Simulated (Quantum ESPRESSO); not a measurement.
# Strain and the band edges of CsH

Aim: how do the band edges of CsH move and split under small strains? The cell was relaxed beforehand at this level; its volume lies 14.1 % under that of the starting entry.

Main program and level: Quantum ESPRESSO 7.5; DFT LDA, scalar-relativistic, plane waves, GBRV ultrasoft pseudopotentials.

Most raw output is cut from this account.

### Step 1. Set-up

Symmetry: Pm-3m, No. 221, cubic system. The conventional cell has a = 3.630 Å, b = 3.630 Å, c = 3.630 Å, α = 90.00°, β = 90.00°, γ = 90.00°. Nearest to Cs lie 8 H at 3.14 Å. Nearest to H lie 8 Cs at 3.14 Å. Farther neighbours are not listed.

### Step 2. Ground state

The self-consistent density of the unstrained cell, on which its band runs build.

scf.in

```
 &control
    calculation='scf',
    prefix='x',
    outdir='./tmp',
    pseudo_dir='./pseudo',
    tprnfor=.true.,
    tstress=.true.,
 /
 &system
    ibrav=0,
    nat=2,
    ntyp=2,
    ecutwfc=40.0,
    ecutrho=240.0,
    occupations='fixed',
    nbnd=7,
 /
 &electrons
    conv_thr=1.0d-12,
    mixing_beta=0.7,
    electron_maxstep=100,
 /
ATOMIC_SPECIES
 Cs    132.9055  Cs.upf
 H       1.0080  H.upf
CELL_PARAMETERS angstrom
     3.630002168    0.000000000    0.000000000
     0.000000000    3.630002168    0.000000000
     0.000000000    0.000000000    3.630002168
ATOMIC_POSITIONS crystal
 Cs     0.000000000   0.000000000   0.000000000
 H      0.500000000   0.500000000   0.500000000
K_POINTS automatic
 6 6 6 0 0 0
```

Command:

```sh
$ OMP_NUM_THREADS=1 mpirun -n 4 pw.x -nk 4 -in scf.in > scf.out
```

Run time: 2.2 s. Hardware: 4 MPI ranks of Arm Neoverse V1, shared host; peak memory 0.08 GiB; 8.6 s of CPU time.

A gap read on the k-mesh alone can miss the band edges.

Numbers from this step:

```yaml
free_energy: -873.6702 eV
energy_per_atom: -436.8351 eV
volume_per_atom: 23.92 Å³
pressure: 0.001 GPa
gap_on_the_ground_state_mesh: 2.426 eV
```

At this level the gap is 2.43 eV on the k-mesh of the self-consistent run, which can miss the band edges.

### Step 3. Effective masses

Central differences along 13 directions give the curvature at each extremum. Two step lengths are used, which the caption names.

bands.in

```
 &control
  verbosity = 'high'
    calculation='bands',
    prefix='x',
    outdir='./tmp',
    pseudo_dir='./pseudo',
 /
 &system
  nbnd = 13
    ibrav=0,
    nat=2,
    ntyp=2,
    ecutwfc=40.0,
    ecutrho=240.0,
    occupations='fixed',
 /
 &electrons
  diago_full_acc = .true.
  diago_thr_init = 1.0d-9
    conv_thr=1.0d-12,
    mixing_beta=0.7,
    electron_maxstep=100,
 /
ATOMIC_SPECIES
 Cs    132.9055  Cs.upf
 H       1.0080  H.upf
CELL_PARAMETERS angstrom
     3.630002168    0.000000000    0.000000000
     0.000000000    3.630002168    0.000000000
     0.000000000    0.000000000    3.630002168
ATOMIC_POSITIONS crystal
 Cs     0.000000000   0.000000000   0.000000000
 H      0.500000000   0.500000000   0.500000000
K_POINTS crystal
 265
  -0.500000000 -0.500000000 -0.500000000 1
  -0.476890688 -0.500000000 -0.500000000 1
  -0.500000000 -0.476890688 -0.500000000 1
  -0.500000000 -0.500000000 -0.476890688 1
  -0.483659249 -0.483659249 -0.500000000 1
  -0.483659249 -0.516340751 -0.500000000 1
  -0.483659249 -0.500000000 -0.483659249 1
  -0.483659249 -0.500000000 -0.516340751 1
      [... 257 more points cut here ...]
```

Command:

```sh
$ OMP_NUM_THREADS=1 mpirun -n 4 pw.x -nk 4 -in bands.in > bands.out
```

The job ended after 23 s (4 MPI ranks; peak memory 0.08 GiB).

This step gave:

| Item | Value |
| --- | --- |
| gap | 2.426 eV |
| least direct gap at the extrema | 2.426 eV |

Principal masses from central differences at 0.008 and 0.03 1/Å; none where several bands meet, where no mass tensor could be fitted or where the gap at the point is too small for a parabola; 0.04 and 0.08 1/Å away from Γ, extrapolated to zero step, since the plane-wave count jumps with k. Band extrema:

```
      band  point    k1    k2    k3  valleys in the zone  degeneracy  E - E_VBM (eV)  direct gap there (eV)  m1 (m_e)  m2 (m_e)  m3 (m_e)  DOS mass of one valley (m_e)  conductivity mass (m_e)  non-parabolicity (1/eV)
conduction      R  -0.5  -0.5  -0.5                    1           3           2.426                  2.426         -         -         -                             -                        -                        -
conduction      X     0     0  -0.5                    3           1           2.713                  2.713      0.28     0.365     0.365                         0.334                    0.332                        -
conduction      Γ     0     0     0                    1           2           3.157                  5.303         -         -         -                             -                        -                        -
   valence      X     0     0  -0.5                    3           1               0                  2.713     0.358      0.78      0.78                         0.602                     0.56                        -
   valence      R  -0.5  -0.5  -0.5                    1           1        -1.00e-4                  2.426     0.345     0.345     0.345                         0.345                    0.345                        -
```

The refined gap is 2.426 eV, within a few meV of the value on the ground-state mesh. Spin–orbit coupling is left out, and with these heavy atoms it can move the edges and change the masses.

### Step 4. Ground state of the strained cell: uniform, +1 %

Uniform scaling of the cell gives the volume potentials and the stiffness against it.

The cell differs from the one that the last finished run ended in (a 3.630 → 3.666 Å, b 3.630 → 3.666 Å, c 3.630 → 3.666 Å).

scf.in: that of step 2 with these lines changed.

```diff
@@ -18,3 +18,3 @@
  &electrons
-    conv_thr=1.0d-12,
+    conv_thr=1.0d-10,
     mixing_beta=0.7,
@@ -26,5 +26,5 @@
 CELL_PARAMETERS angstrom
-     3.630002168    0.000000000    0.000000000
-     0.000000000    3.630002168    0.000000000
-     0.000000000    0.000000000    3.630002168
+     3.666302190    0.000000000    0.000000000
+     0.000000000    3.666302190    0.000000000
+     0.000000000    0.000000000    3.666302190
 ATOMIC_POSITIONS crystal
```

Command:

```sh
$ OMP_NUM_THREADS=1 mpirun -n 4 pw.x -nk 4 -in scf.in > scf.out
```

Run time: 2.1 s. Hardware: 4 MPI ranks; peak memory 0.25 GiB.

The run ends at a pressure of -0.53 GPa.

### Step 5. Strained cell: uniform, +1 %

The levels at the band extrema in this cell.

bands.in

```
 &control
  verbosity = 'high'
    calculation='bands',
    prefix='x',
    outdir='./tmp',
    pseudo_dir='./pseudo',
 /
 &system
  nbnd = 13
    ibrav=0,
    nat=2,
    ntyp=2,
    ecutwfc=40.0,
    ecutrho=240.0,
    occupations='fixed',
 /
 &electrons
  diago_full_acc = .true.
  diago_thr_init = 1.0d-9
    conv_thr=1.0d-10,
    mixing_beta=0.7,
    electron_maxstep=100,
 /
ATOMIC_SPECIES
 Cs    132.9055  Cs.upf
 H       1.0080  H.upf
CELL_PARAMETERS angstrom
     3.666302190    0.000000000    0.000000000
     0.000000000    3.666302190    0.000000000
     0.000000000    0.000000000    3.666302190
ATOMIC_POSITIONS crystal
 Cs     0.000000000   0.000000000   0.000000000
 H      0.500000000   0.500000000   0.500000000
K_POINTS crystal
 7
   0.500000000  0.500000000  0.500000000 1
   0.000000000  0.000000000  0.500000000 1
   0.000000000  0.500000000  0.000000000 1
   0.500000000  0.000000000  0.000000000 1
   0.000000000  0.000000000  0.500000000 1
   0.000000000  0.500000000  0.000000000 1
   0.500000000  0.000000000  0.000000000 1
```

Command:

```sh
$ OMP_NUM_THREADS=1 mpirun -n 4 pw.x -nk 4 -in bands.in > bands.out
```

Run time: 1.3 s. Hardware: 4 MPI ranks; peak memory 0.25 GiB.

From the highest filled level of the list; bands 1 to 5 are filled. Levels at the listed points:

```csv
k1,k2,k3,band 3 (eV),band 4 (eV),band 5 (eV),band 6 (eV),band 7 (eV),band 8 (eV)
0.5,0.5,0.5,-8.855,-8.855,0,2.44,2.44,2.44
0,0,0.5,-7.335,-7.335,-0.0583,2.622,4.048,6.26
0,0.5,0,-7.335,-7.335,-0.0583,2.622,4.048,6.26
0.5,0,0,-7.335,-7.335,-0.0583,2.622,4.048,6.26
0,0,0.5,-7.335,-7.335,-0.0583,2.622,4.048,6.26
0,0.5,0,-7.335,-7.335,-0.0583,2.622,4.048,6.26
0.5,0,0,-7.335,-7.335,-0.0583,2.622,4.048,6.26
```

### Step 6. Ground state of the strained cell: uniform, -1 %

The same strain reversed: the difference of the two runs gives the linear term.

The cell differs from the one that the last finished run ended in (a 3.666 → 3.594 Å, b 3.666 → 3.594 Å, c 3.666 → 3.594 Å).

scf.in: that of step 4 with these lines changed.

```diff
@@ -26,5 +26,5 @@
 CELL_PARAMETERS angstrom
-     3.666302190    0.000000000    0.000000000
-     0.000000000    3.666302190    0.000000000
-     0.000000000    0.000000000    3.666302190
+     3.593702146    0.000000000    0.000000000
+     0.000000000    3.593702146    0.000000000
+     0.000000000    0.000000000    3.593702146
 ATOMIC_POSITIONS crystal
```

Command:

```sh
$ OMP_NUM_THREADS=1 mpirun -n 4 pw.x -nk 4 -in scf.in > scf.out
```

Wall time 2 s (4 MPI ranks); peak memory 0.25 GiB; 7.7 s of CPU time.

The run ends at a pressure of 0.61 GPa.

### Step 7. Strained cell: uniform, -1 %

bands.in: that of step 5 with these lines changed.

```diff
@@ -27,5 +27,5 @@
 CELL_PARAMETERS angstrom
-     3.666302190    0.000000000    0.000000000
-     0.000000000    3.666302190    0.000000000
-     0.000000000    0.000000000    3.666302190
+     3.593702146    0.000000000    0.000000000
+     0.000000000    3.593702146    0.000000000
+     0.000000000    0.000000000    3.593702146
 ATOMIC_POSITIONS crystal
```

Command:

```sh
$ OMP_NUM_THREADS=1 mpirun -n 4 pw.x -nk 4 -in bands.in > bands.out
```

Run time: 1.3 s. Hardware: 4 MPI ranks; peak memory 0.25 GiB; 4.8 s of CPU time.

From the highest filled level of the list; bands 1 to 5 are filled. Levels at the listed points:

```
 k1   k2   k3  band 3 (eV)  band 4 (eV)  band 5 (eV)  band 6 (eV)  band 7 (eV)  band 8 (eV)
0.5  0.5  0.5       -8.898       -8.898      -0.0633        2.349        2.349        2.349
  0    0  0.5       -7.173       -7.173            0        2.748        4.062        6.377
  0  0.5    0       -7.173       -7.173            0        2.748        4.062        6.377
0.5    0    0       -7.173       -7.173            0        2.748        4.062        6.377
  0    0  0.5       -7.173       -7.173            0        2.748        4.062        6.377
  0  0.5    0       -7.173       -7.173            0        2.748        4.062        6.377
0.5    0    0       -7.173       -7.173            0        2.748        4.062        6.377
```

### Step 8. Ground state of the strained cell: along z, +1 %

A stretch along z lowers the symmetry: it can split degenerate edges and shift valleys on the z axis against those on x and y.

The cell differs from the one that the last finished run ended in (a 3.594 → 3.630 Å, b 3.594 → 3.630 Å, c 3.594 → 3.666 Å).

scf.in: that of step 6 with these lines changed.

```diff
@@ -26,5 +26,5 @@
 CELL_PARAMETERS angstrom
-     3.593702146    0.000000000    0.000000000
-     0.000000000    3.593702146    0.000000000
-     0.000000000    0.000000000    3.593702146
+     3.630002168    0.000000000    0.000000000
+     0.000000000    3.630002168    0.000000000
+     0.000000000    0.000000000    3.666302190
 ATOMIC_POSITIONS crystal
```

Command:

```sh
$ OMP_NUM_THREADS=1 mpirun -n 4 pw.x -nk 4 -in scf.in > scf.out
```

It took 2.7 s on 4 MPI ranks; peak memory 0.25 GiB; 10 s of CPU time.

The run ends at a pressure of -0.18 GPa.

### Step 9. Strained cell: along z, +1 %

bands.in: that of step 7 with these lines changed.

```diff
@@ -27,5 +27,5 @@
 CELL_PARAMETERS angstrom
-     3.593702146    0.000000000    0.000000000
-     0.000000000    3.593702146    0.000000000
-     0.000000000    0.000000000    3.593702146
+     3.630002168    0.000000000    0.000000000
+     0.000000000    3.630002168    0.000000000
+     0.000000000    0.000000000    3.666302190
 ATOMIC_POSITIONS crystal
```

Command:

```sh
$ OMP_NUM_THREADS=1 mpirun -n 4 pw.x -nk 4 -in bands.in > bands.out
```

It took 1.4 s on 4 MPI ranks; peak memory 0.25 GiB; 5.1 s of CPU time.

From the highest filled level of the list; bands 1 to 5 are filled. Levels at the listed points:

```csv
k1,k2,k3,band 3 (eV),band 4 (eV),band 5 (eV),band 6 (eV),band 7 (eV),band 8 (eV)
0.5,0.5,0.5,-8.877,-8.794,0,2.38,2.455,2.455
0,0,0.5,-7.255,-7.255,-0.0225,2.663,4.041,6.39
0,0.5,0,-7.297,-7.236,-0.0195,2.691,4.088,6.206
0.5,0,0,-7.297,-7.236,-0.0195,2.691,4.088,6.206
0,0,0.5,-7.255,-7.255,-0.0225,2.663,4.041,6.39
0,0.5,0,-7.297,-7.236,-0.0195,2.691,4.088,6.206
0.5,0,0,-7.297,-7.236,-0.0195,2.691,4.088,6.206
```

### Step 10. Ground state of the strained cell: along z, -1 %

The cell differs from the one that the last finished run ended in (c 3.666 → 3.594 Å).

scf.in: that of step 8 with these lines changed.

```diff
@@ -28,3 +28,3 @@
      0.000000000    3.630002168    0.000000000
-     0.000000000    0.000000000    3.666302190
+     0.000000000    0.000000000    3.593702146
 ATOMIC_POSITIONS crystal
```

Command:

```sh
$ OMP_NUM_THREADS=1 mpirun -n 4 pw.x -nk 4 -in scf.in > scf.out
```

The job ended after 2.7 s (4 MPI ranks; peak memory 0.25 GiB; 10 s of CPU time).

The run ends at a pressure of 0.20 GPa.

### Step 11. Strained cell: along z, -1 %

bands.in: that of step 9 with these lines changed.

```diff
@@ -29,3 +29,3 @@
      0.000000000    3.630002168    0.000000000
-     0.000000000    0.000000000    3.666302190
+     0.000000000    0.000000000    3.593702146
 ATOMIC_POSITIONS crystal
```

Command:

```sh
$ OMP_NUM_THREADS=1 mpirun -n 4 pw.x -nk 4 -in bands.in > bands.out
```

Wall time 1.4 s (4 MPI ranks); peak memory 0.25 GiB; 5.2 s of CPU time.

From the highest filled level of the list; bands 1 to 5 are filled. Levels at the listed points:

```csv
k1,k2,k3,band 3 (eV),band 4 (eV),band 5 (eV),band 6 (eV),band 7 (eV),band 8 (eV)
0.5,0.5,0.5,-8.834,-8.834,-0.0212,2.374,2.374,2.451
0,0,0.5,-7.217,-7.217,0,2.742,4.109,6.283
0,0.5,0,-7.237,-7.172,-0.0019,2.715,4.061,6.315
0.5,0,0,-7.237,-7.172,-0.0019,2.715,4.061,6.315
0,0,0.5,-7.217,-7.217,0,2.742,4.109,6.283
0,0.5,0,-7.237,-7.172,-0.0019,2.715,4.061,6.315
0.5,0,0,-7.237,-7.172,-0.0019,2.715,4.061,6.315
```

### Step 12. Ground state of the strained cell: shear along [111], +1 %

A shear along [111] gives the trigonal potential and C44.

The cell differs from the one that the last finished run ended in (c 3.594 → 3.630 Å, α 90.0 → 88.8°, β 90.0 → 88.8°, γ 90.0 → 88.8°).

scf.in: that of step 10 with these lines changed.

```diff
@@ -26,5 +26,5 @@
 CELL_PARAMETERS angstrom
-     3.630002168    0.000000000    0.000000000
-     0.000000000    3.630002168    0.000000000
-     0.000000000    0.000000000    3.593702146
+     3.630002168    0.036300022    0.036300022
+     0.036300022    3.630002168    0.036300022
+     0.036300022    0.036300022    3.630002168
 ATOMIC_POSITIONS crystal
```

Command:

```sh
$ OMP_NUM_THREADS=1 mpirun -n 4 pw.x -nk 4 -in scf.in > scf.out
```

Wall time 2.5 s (4 MPI ranks); peak memory 0.25 GiB; 9.7 s of CPU time.

The run ends at a pressure of 0.03 GPa.

### Step 13. Strained cell: shear along [111], +1 %

bands.in: that of step 11 with these lines changed.

```diff
@@ -27,5 +27,5 @@
 CELL_PARAMETERS angstrom
-     3.630002168    0.000000000    0.000000000
-     0.000000000    3.630002168    0.000000000
-     0.000000000    0.000000000    3.593702146
+     3.630002168    0.036300022    0.036300022
+     0.036300022    3.630002168    0.036300022
+     0.036300022    0.036300022    3.630002168
 ATOMIC_POSITIONS crystal
```

Command:

```sh
$ OMP_NUM_THREADS=1 mpirun -n 4 pw.x -nk 4 -in bands.in > bands.out
```

It took 1.3 s on 4 MPI ranks; peak memory 0.25 GiB.

From the highest filled level of the list; bands 1 to 5 are filled. Levels at the listed points:

```csv
k1,k2,k3,band 3 (eV),band 4 (eV),band 5 (eV),band 6 (eV),band 7 (eV),band 8 (eV)
0.5,0.5,0.5,-8.815,-8.815,-0.002,2.29,2.492,2.492
0,0,0.5,-7.238,-7.221,0,2.705,4.076,6.319
0,0.5,0,-7.238,-7.221,0,2.705,4.076,6.319
0.5,0,0,-7.238,-7.221,0,2.705,4.076,6.319
0,0,0.5,-7.238,-7.221,0,2.705,4.076,6.319
0,0.5,0,-7.238,-7.221,0,2.705,4.076,6.319
0.5,0,0,-7.238,-7.221,0,2.705,4.076,6.319
```

### Step 14. Ground state of the strained cell: shear along [111], -1 %

The opposite sign, so that central differences cancel the even orders.

The cell differs from the one that the last finished run ended in (α 88.8 → 91.1°, β 88.8 → 91.1°, γ 88.8 → 91.1°).

scf.in: that of step 12 with these lines changed.

```diff
@@ -26,5 +26,5 @@
 CELL_PARAMETERS angstrom
-     3.630002168    0.036300022    0.036300022
-     0.036300022    3.630002168    0.036300022
-     0.036300022    0.036300022    3.630002168
+     3.630002168   -0.036300022   -0.036300022
+    -0.036300022    3.630002168   -0.036300022
+    -0.036300022   -0.036300022    3.630002168
 ATOMIC_POSITIONS crystal
```

Command:

```sh
$ OMP_NUM_THREADS=1 mpirun -n 4 pw.x -nk 4 -in scf.in > scf.out
```

It took 2.4 s on 4 MPI ranks; peak memory 0.25 GiB.

The run ends at a pressure of 0.03 GPa.

[end of part 1 of 2]

[Launcher and loader lines and one remark on files are left out of these logs.]

[Logs are printed without paths, hosts, clocks, repeated set-up lines and the standing remarks that a program may print on its own settings, such as how far it seeks lower states.]

[Hosts, paths, dates, database ids (printed as entryN), source tags and the programs' standing remarks are cut or masked in the printed files.]
